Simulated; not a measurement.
## FeS2 (Pa-3): a sound gap and some common mistakes

Aim: a reference run on FeS2 (Pa-3), then inputs with one mistake each.

Method: DFT, PBE, plane waves, PAW.

## 1. The starting structure

The structure is cubic, space group Pa-3 (No. 205). Conventional cell: a = 5.418 Å, b = 5.418 Å, c = 5.418 Å, α = 90.00°, β = 90.00°, γ = 90.00°. Nearest to Fe lie 6 S at 2.26 Å. S has 1 S at 2.16 Å and 3 Fe at 2.26 Å nearest. Farther neighbours and most contacts between anions are not listed.

The cell and positions come from the Crystallography Open Database and are kept as given unless a step says otherwise. The default PAW set here is soft_2. Its files were made with PBE.

## 2. The sound run: PBE bands

Levels along a band path, at the cheap level, show where the edges lie and whether the meshes to come will hold them.

Contents of input.yaml:

```yaml
crystal:
  lattice:
    - [5.4178, 0.0, 0.0]
    - [0.0, 5.4178, 0.0]
    - [0.0, 0.0, 5.4178]
  atoms:
    - { symbol: Fe, position: [0.0, 0.0, 0.0] }
    - { symbol: Fe, position: [0.5, 0.0, 0.5] }
    - { symbol: Fe, position: [0.5, 0.5, 0.0] }
    - { symbol: Fe, position: [0.0, 0.5, 0.5] }
    - { symbol: S, position: [0.38482, 0.38482, 0.38482] }
    - { symbol: S, position: [0.11518, 0.61518, 0.88482] }
    - { symbol: S, position: [0.88482, 0.11518, 0.61518] }
    - { symbol: S, position: [0.61518, 0.88482, 0.11518] }
    - { symbol: S, position: [0.61518, 0.61518, 0.61518] }
    - { symbol: S, position: [0.88482, 0.38482, 0.11518] }
    - { symbol: S, position: [0.11518, 0.88482, 0.38482] }
    - { symbol: S, position: [0.38482, 0.11518, 0.88482] }
kpoints:
  mp_grid: { grid: [4, 4, 4] }
  band_path:
    path:
      - [[0.0, 0.0, 0.0], [0.0, 0.5, 0.0], [0.5, 0.5, 0.0], [0.0, 0.0, 0.0], [0.5, 0.5, 0.5], [0.0, 0.5, 0.0]]
      - [[0.5, 0.5, 0.5], [0.5, 0.5, 0.0], [0.5, 0.0, 0.0]]
    npoints: 10
hamiltonian:
  xc: pbe
scf:
  occupations: { method: fermi_dirac, width: 0.02 }
  n_extra_bands: 8
output:
  eigenvalues: true
  write_density: true
  write_potential: true
  elf: true
  volumetric_format: npy
```

Run with:

```
$ dft run input.yaml --threads 3 --pin off --max-ram 92160MiB --backend cuda --events-out ev --progress --plain --runs-dir out --devices 1 --max-vram 13GiB
```

Numbers of over 12 decimals in the logs are rounded to 6 here.

The log of the run:

```text
scf.n_extra_bands = 8 over 56 filled bands (N_el = 112.0): the run solves 64 bands
GPUs: using 1 of 1 available (devices: 1).
Engine: dft, x86_64-unknown-linux-gnu
Pseudopotentials: kind: paw
Pseudopotential: Fe, paw, valence charge 16, recommended cutoff 420 eV (normal), Fe.paw
Pseudopotential: S, paw, valence charge 6, recommended cutoff 420 eV (normal), S.paw
Functional definition: PBE
  parameter kappa = 0.804
  parameter beta = 0.066725
  exchange = pbe_x(kappa = kappa, mu = beta*pi^2/3)
  correlation = pbe_c(beta = beta)
device memory: the entry about to start is reckoned to put 4.4 GiB on a device that reports 37.4 GiB free (of which the cap on the GPU budget leaves the run 13.0 GiB)
GPU FFT provider: cuFFT
GPU libraries: cuBLAS 13.8.2, cuFFT 12.4.0, cuSOLVER 12.3.4
Crystal: 12 atoms, lattice volume = 159.026 Å³
Basis set: ecut = 420 eV, 3071 PW (Γ)
Bands: 64, of which v1, the nominal top of the filled ones, is band 56 counted from 1 (55 counted from 0)
Symmetry: 24 space group operations
Space group: Pa-3 (ITA 205), of the structure as read, at distance tolerance 5.4e-5 Å
k-points: 11 of 64
Non-local potential: Fe, projectors of the file, l = 0: 3, l = 1: 2, l = 2: 3, l = 3: 1
Non-local potential: S, projectors of the file, l = 0: 2, l = 1: 2, l = 2: 2
PAW form: soft (Blöchl's): semilocal exchange-correlation on the pseudo side does not see the compensation charge
PAW one-centre angular grid: Fe, 590 points (default); XC on 64 Gauss nodes
PAW one-centre angular grid: S, 110 points (default); XC on 64 Gauss nodes
Initial density: superposition of atomic densities (neutral atoms: chi_scale 0, normalization atom), corrected by the library's trained network
Initial wavefunctions: pseudopotential atomic-orbital guess
GPU buffer pool allocated for 64000 grid points (all kernels)
GPU transforms: local potential and band sums: pruned to the plane-wave sphere, on 40×40×40
Functional: x = pbe(κ = 0.804, μ = 0.219515), c = pbe(β = 0.066725)
SCF iter   1: F=—  HF=-25144.684355 eV  |F-HF|=—  |Δ(HF+E_count)|=         —  Δρ=3.92e-3  dr2=8.21e-3  ethr=1.77e-3  ⟨swp⟩=6.0  Hψ=2595  notcnv=0
preconditioner: auto → Resta (q_TF=auto, 2.573 Å⁻¹)  ε∞=14.6  [insulator: Δε(μ)=0.626 eV  Ē_g=7.134 eV  σ=0.020 eV  W_gap=1.00  n_scr=32 (ndim 8)  ℏωp=26.3 eV  f_vac=0.000  D(μ)=0.00/eV (n_scr^D=0)  ε∞_Penn≈14.6]
SCF iter   2: F=—  HF=-25144.679961 eV  |F-HF|=—  |Δ(HF+E_count)|=   4.39e-3  Δρ=2.09e-3  dr2=2.33e-3  ethr=7.33e-6  ⟨swp⟩=2.0  Hψ=1306  notcnv=0  defer=9
SCF iter   3: F=—  HF=-25144.681025 eV  |F-HF|=—  |Δ(HF+E_count)|=   1.06e-3  Δρ=6.89e-4  dr2=6.29e-4  ethr=2.08e-6  ⟨swp⟩=2.0  Hψ=1121  notcnv=0  defer=9
SCF iter   4: F=—  HF=-25144.681220 eV  |F-HF|=—  |Δ(HF+E_count)|=   1.96e-4  Δρ=1.37e-4  dr2=2.53e-5  ethr=5.62e-7  ⟨swp⟩=2.0  Hψ=876  notcnv=0  defer=9
SCF iter   5: F=—  HF=-25144.681810 eV  |F-HF|=—  |Δ(HF+E_count)|=   5.90e-4  Δρ=5.35e-5  dr2=4.08e-6  ethr=2.26e-8  ⟨swp⟩=2.2  Hψ=1118  notcnv=0  defer=9
SCF iter   6: F=—  HF=-25144.681812 eV  |F-HF|=—  |Δ(HF+E_count)|=   1.72e-6  Δρ=1.49e-5  dr2=2.71e-7  ethr=3.65e-9  ⟨swp⟩=2.0  Hψ=1042  notcnv=0  defer=9
SCF iter   7: F=-25144.681812 eV  HF=-25144.681812 eV  |F-HF|=1.28e-9  |Δ(HF+E_count)|=   3.11e-8  Δρ=2.14e-6  dr2=3.99e-9  ethr=8.93e-11  ⟨swp⟩=5.6  Hψ=1844  notcnv=0
SCF 1 converged in 7 iterations: F = -25144.681812 eV  dr2 = 3.99e-9
[...]
device memory: the entry about to start is reckoned to put 3.5 GiB on a device that reports 38.2 GiB free (of which the cap on the GPU budget leaves the run 13.0 GiB)
NSCF: frozen V_eff on 72 k-points
SCF converged after 7 iterations
Free energy (F): -25144.681812 eV
Harris-Foulkes:  -25144.681812 eV  (|F-HF|=1.28e-9)
Internal energy: -25144.681812 eV  (E = F + TS)
E sigma→0 (E₀):  -25144.681812 eV
Entropy (-TS):   -0.000000 eV (-0.000 meV/atom)
Fermi energy:    13.040621 eV
--- Per-component energies (eV) ---
  E_band       = -928.138008
  E_kinetic    = 2291.154777
  E_local      = -11957.126680  (includes V_loc(G=0)·N_el)
  E_nonlocal   = 1083.228002
  E_hartree    = 5099.206582
  E_xc         = -1259.958056
  E_vxc        = -1323.499344  (∫ρ·V_xc dr)
  E_paw        = -10258.389803  (= ΣΔE_a)
  E_vpaw       = -1220.309468  (= ΣTr[D̂ρ^β])
  E_aug_tail   = 0.003462  (compensation charges beyond the density's cutoff)
  E_ewald      = -10142.800096
  E_smearing   = -0.000000  (= −TS)
  E_closure    = -0.000000  (closes the sum)
  Σ components = -25144.681812   (vs F -25144.681812, Δ=0.00e0)
--- Band table (eV; the first three rows and the last of 11) ---
  k-point 0: bands = [... 52 lower, 12.4090, 12.4090, 12.4090, 12.6738, 13.3091, 14.2667, 14.2667, 14.2667, ... 4 higher]
  k-point 1: bands = [... 52 lower, 12.4047, 12.4889, 12.5670, 12.6996, 13.8442, 14.1519, 14.2912, 14.4166, ... 4 higher]
  k-point 2: bands = [... 52 lower, 12.5728, 12.5728, 12.7026, 12.7026, 14.2724, 14.2724, 14.4401, 14.4401, ... 4 higher]
  k-point 10: bands = [... 52 lower, 12.3706, 12.3706, 12.3706, 12.3706, 14.1663, 14.1663, 14.1663, 14.1663, ... 4 higher]
```

It took 5.7 s on 1 × NVIDIA H100 80GB HBM3 (shared by 6 runs) with 3 threads of AMD EPYC 7R13 (Zen 3), shared host; peak memory 0.91 GiB.

Numbers from this step:

```
filled bands         : 56
gap                  : 0.5933 eV
valence top at       : k = (0.000, 0.450, 0.000)
conduction bottom at : Γ
least direct gap     : 0.6353 eV
```

The gap is indirect, with the least direct gap 0.04 eV higher.

## 3. Faulty input 1

input.yaml, the sections that differ from step 2:

```yaml
kpoints:
  mp_grid: { grid: [4, 4, 4] }
  band_path:
    path:
      - [0.0, 0.0, 0.0]
      - [0.0, 0.5, 0.0]
      - [0.5, 0.5, 0.0]
      - [0.5, 0.5, 0.5]
      - [0.5, 0.0, 0.0]
      - [0.0, 0.45, 0.0]
    npoints: 1
scf:
  occupations: { method: fixed }
  n_extra_bands: 8
  max_iter: 3
output:
  eigenvalues: true
# crystal, hamiltonian: as in step 2
```

The log of the run:

```text
scf.n_extra_bands = 8 over 56 filled bands (N_el = 112.0): the run solves 64 bands
GPUs: using 1 of 1 available (devices: 1).
[... 9 set-up lines left out ...]
device memory: the entry about to start is reckoned to put 4.4 GiB on a device that reports 34.8 GiB free (of which the cap on the GPU budget leaves the run 13.0 GiB)
GPU FFT provider: cuFFT
GPU libraries: cuBLAS 13.8.2, cuFFT 12.4.0, cuSOLVER 12.3.4
Crystal: 12 atoms, lattice volume = 159.026 Å³
Basis set: ecut = 420 eV, 3071 PW (Γ)
Bands: 64, of which v1, the nominal top of the filled ones, is band 56 counted from 1 (55 counted from 0)
[... 2 set-up lines left out ...]
k-points: 11 of 64
[... 7 set-up lines left out ...]
GPU buffer pool allocated for 64000 grid points (all kernels)
GPU transforms: local potential and band sums: pruned to the plane-wave sphere, on 40×40×40
[... 1 set-up line left out ...]
SCF iter   1: F=—  HF=-25144.685187 eV  |F-HF|=—  |Δ(HF+E_count)|=         —  Δρ=4.09e-3  dr2=8.30e-3  ethr=1.77e-3  ⟨swp⟩=7.9  Hψ=6617  notcnv=0
preconditioner: auto → Resta (q_TF=auto, 2.573 Å⁻¹)  ε∞=14.6  [insulator: Δε(μ)=0.626 eV  Ē_g=7.134 eV  n_scr=32 (ndim 8)  ℏωp=26.3 eV  f_vac=0.000  ε∞_Penn≈14.6]
SCF iter   2: F=—  HF=-25144.680943 eV  |F-HF|=—  |Δ(HF+E_count)|=   4.24e-3  Δρ=1.98e-3  dr2=2.05e-3  ethr=7.41e-6  ⟨swp⟩=3.9  Hψ=3534  notcnv=0
SCF iter   3: F=—  HF=-25144.682053 eV  |F-HF|=—  |Δ(HF+E_count)|=   1.11e-3  Δρ=1.43e-3  dr2=2.96e-3  ethr=1.83e-6  ⟨swp⟩=3.9  Hψ=3531  notcnv=0
Error: did not converge after 3 iterations: dr2 = 2.96e-3 (threshold 1.00e-7), under the density mixer `msr1`, which `scf.mixing.algorithm: auto` chose by the deck's other keys (type `scf.mixing.algorithm: msr1` to keep it); at k-index 0, counted from 0 in this SCF's own list of k-points, the highest band that the last eigensolve's fill by count filled, 12.660777 eV, and the lowest that it left empty, 13.310768 eV, l [...]
```

Run time: 6.6 s. Hardware: 1 × NVIDIA H100 80GB HBM3 (shared by 6 runs) with 3 threads; peak memory 0.86 GiB.

**Question.** What is the fault?

The run stopped without converging, so none of its numbers is a property of the system.

The program's message: “Error: did not converge after 3 iterations: dr2 = 2.96e-3 (threshold 1.00e-7), under the density mixer `msr1`, which `scf.mixing.algorithm: auto` chose by the deck's other keys (type `scf.mixing.algor …”

The fault: too few SCF iterations. The loop ends before the density is self-consistent.

## 4. Faulty input 2

Changes to input.yaml since step 3:

```diff
@@ -32,6 +32,7 @@
 scf:
-  occupations: { method: fixed }
+  occupations: { method: fermi_dirac, width: 0.05 }
   n_extra_bands: 8
-  max_iter: 3
+  max_iter: 60
 output:
   eigenvalues: true
+total_charge: 2
```

The log of the run:

```text
[...]
GPUs: using 1 of 1 available (devices: 1).
[...]
GPU FFT provider: cuFFT
GPU libraries: cuBLAS 13.8.2, cuFFT 12.4.0, cuSOLVER 12.3.4
Crystal: 12 atoms, lattice volume = 159.026 Å³
Basis set: ecut = 420 eV, 3071 PW (Γ)
Bands: 63, of which v1, the nominal top of the filled ones, is band 55 counted from 1 (54 counted from 0)
[... 1 set-up line left out ...]
[...]
k-points: 11 of 64
[...]
GPU buffer pool allocated for 64000 grid points (all kernels)
[...]
SCF iter   1: F=—  HF=-25181.193222 eV  |F-HF|=—  |Δ(HF+E_count)|=         —  Δρ=2.96e-1  dr2=1.30e2  ethr=1.77e-3  ⟨swp⟩=5.7  Hψ=2544  notcnv=0  defer=4
[...]
SCF iter   9: F=-25169.724734 eV  HF=-25169.724734 eV  |F-HF|=8.62e-10  |Δ(HF+E_count)|=   6.53e-7  Δρ=7.26e-6  dr2=5.21e-8  ethr=9.09e-11  ⟨swp⟩=7.5  Hψ=2488  notcnv=0
SCF 1 converged in 9 iterations: F = -25169.724734 eV  dr2 = 5.21e-8
[...]
NSCF: frozen V_eff on 6 k-points
SCF converged after 9 iterations
Free energy (F): -25169.724734 eV
[...]
Internal energy: -25169.545069 eV  (E = F + TS)
E sigma→0 (E₀):  -25169.634902 eV
Entropy (-TS):   -0.179665 eV (-14.972 meV/atom)
Fermi energy:    12.277981 eV
[...]
--- Band table (eV; the first three rows and the last of 11) ---
  k-point 0: bands = [... 51 lower, 12.0199, 12.0723, 12.0723, 12.0723, 12.2031, 13.4590, 13.9221, 13.9221, ... 4 higher]
  k-point 1: bands = [... 51 lower, 12.0245, 12.0321, 12.1062, 12.2386, 12.2518, 13.7790, 13.8370, 13.9622, ... 4 higher]
  k-point 2: bands = [... 51 lower, 12.0782, 12.1940, 12.1940, 12.3404, 12.3404, 14.0353, 14.0353, 14.2091, ... 4 higher]
  k-point 10: bands = [... 51 lower, 11.4337, 11.9445, 11.9445, 11.9445, 11.9445, 13.7866, 13.7866, 13.7866, ... 4 higher]
```

Elapsed: 8.1 s, on 1 × NVIDIA H100 80GB HBM3 (shared by 6 runs) with 3 threads; peak memory 0.91 GiB; 15 s of CPU time.

It printed:

* Fermi energy: 12.28 eV
* gap: -0.3960 eV
* least direct gap: 0 eV

What is the fault?

The run ended normally, though the input holds a fault or crude settings.

The fault: a charged cell. The added or removed charge fills or empties states, and the cell is no longer the neutral crystal; it is another system. The gap by band count reads -0.40 eV (the bands overlap) against 0.59 eV.

## 5. Faulty input 3

input.yaml, the sections that differ from step 4:

```yaml
kpoints:
  mp_grid: { grid: [1, 1, 1] }
scf:
  occupations: { method: fermi_dirac, width: 0.02 }
  n_extra_bands: 8
# crystal, hamiltonian, output: as in step 4
# total_charge: removed
```

The log of the run:

```text
[...]
GPUs: using 1 of 1 available (devices: 1).
[...]
GPU FFT provider: cuFFT
GPU libraries: cuBLAS 13.8.2, cuFFT 12.4.0, cuSOLVER 12.3.4
Crystal: 12 atoms, lattice volume = 159.026 Å³
Basis set: ecut = 420 eV, 3071 PW (Γ)
Bands: 64, of which v1, the nominal top of the filled ones, is band 56 counted from 1 (55 counted from 0)
[... 1 set-up line left out ...]
[...]
k-points: 1
[...]
GPU buffer pool allocated for 64000 grid points (all kernels)
[...]
SCF iter   1: F=—  HF=-25150.947378 eV  |F-HF|=—  |Δ(HF+E_count)|=         —  Δρ=6.49e-2  dr2=5.41e0  ethr=1.77e-3  ⟨swp⟩=5.0  Hψ=234  notcnv=0
[...]
SCF iter  11: F=-25150.050022 eV  HF=-25150.050022 eV  |F-HF|=9.08e-8  |Δ(HF+E_count)|=   7.58e-7  Δρ=1.00e-5  dr2=9.34e-8  ethr=8.93e-11  ⟨swp⟩=7.0  Hψ=224  notcnv=0
SCF 1 converged in 11 iterations: F = -25150.050022 eV  dr2 = 9.34e-8
[...]
SCF converged after 11 iterations
Free energy (F): -25150.050022 eV
[...]
Internal energy: -25150.007744 eV  (E = F + TS)
E sigma→0 (E₀):  -25150.028883 eV
Entropy (-TS):   -0.042277 eV (-3.523 meV/atom)
Fermi energy:    13.072407 eV
[...]
--- Band table (eV) ---
  k-point 0: bands = [... 52 lower, 12.8921, 12.8921, 12.8921, 13.0470, 13.0977, 14.6506, 14.6506, 14.6506, ... 4 higher]
```

Wall time 4.1 s (1 × NVIDIA H100 80GB HBM3 (shared by 6 runs) with 3 threads); peak memory 0.83 GiB.

It printed:

* Fermi energy: 13.07 eV
* gap: 0.05070 eV
* least direct gap: 0.05070 eV

Q: What is wrong here?

The run ended normally, though the input holds a fault or crude settings.

The fault: gap read at the zone centre alone. One k point gives a poor density, and only the levels at Γ. The gap by band count reads 0.05 eV against 0.59 eV.

## 6. Faulty input 4

Changes to input.yaml since step 5:

```diff
@@ -19,3 +19,4 @@
 kpoints:
-  mp_grid: { grid: [1, 1, 1] }
+  mp_grid: { grid: [4, 4, 4] }
+  KSPACING: 0.2
 hamiltonian:
@@ -23,3 +24,3 @@
 scf:
-  occupations: { method: fermi_dirac, width: 0.02 }
+  occupations: { method: fixed }
   n_extra_bands: 8
```

Run with:

```
$ dft run input.yaml --threads 3 --pin off --max-ram 92160MiB --backend cpu --events-out ev --progress --plain --runs-dir out
```

The log of the run:

```text
Error: YAML parse error: error: line 21 column 3: unknown field `KSPACING`, expected one of mp_grid, list, band_path, initial_grid, further_shifts
  --> <input>:21:3
   |
19 | kpoints:
20 |   mp_grid: { grid: [4, 4, 4] }
21 |   KSPACING: 0.2
   |   ^ unknown field `KSPACING`, expected one of mp_grid, list, band_path, initial_grid, further_shifts
22 | hamiltonian:
23 |   xc: pbe
   |
```

Run time: 0.04 s. Hardware: 3 threads; peak memory 0.026 GiB.

Question: What is wrong here?

The run ended with an error.

The program's message: “Error: YAML parse error: error: line 21 column 3: unknown field `KSPACING`, expected one of mp_grid, list, band_path, initial_grid, further_shifts”

The fault: a key or word of another program. The word belongs to another program; here the wavefunction cutoff is basis.ecutwfc, the mesh kpoints.mp_grid and the screened hybrid hse06.

## 7. Summary of results

| Item | Value |
| --- | --- |
| sound run | gap 0.59 eV |
| too few SCF iterations | not converged |
| a charged cell | converged, gap -0.40 eV |
| gap read at the zone centre alone | converged, gap 0.05 eV |
| a key or word of another program | refused |

2 of the 4 faulty inputs ran to the end and printed a gap: a normal exit is no proof of a sound input, and warnings, forces and pressure in the log are worth a look.

[Paths, hosts, dates, memory and timing lines, banners, echoed tables and standing remarks are left out of the program output.]

[Logs are printed without paths, hosts, clocks, repeated set-up lines and the standing remarks that a program may print on its own settings, such as how far it seeks lower states.]

[Runs of the session that timed out or met a known fault of the program may be left out.]

[Cells called generated may have been cut or substituted from an entry of the Crystallography Open Database or the Materials Project.]

[Hosts, paths, dates, database ids (printed as entryN), source tags and the programs' standing remarks are cut or masked in the printed files.]
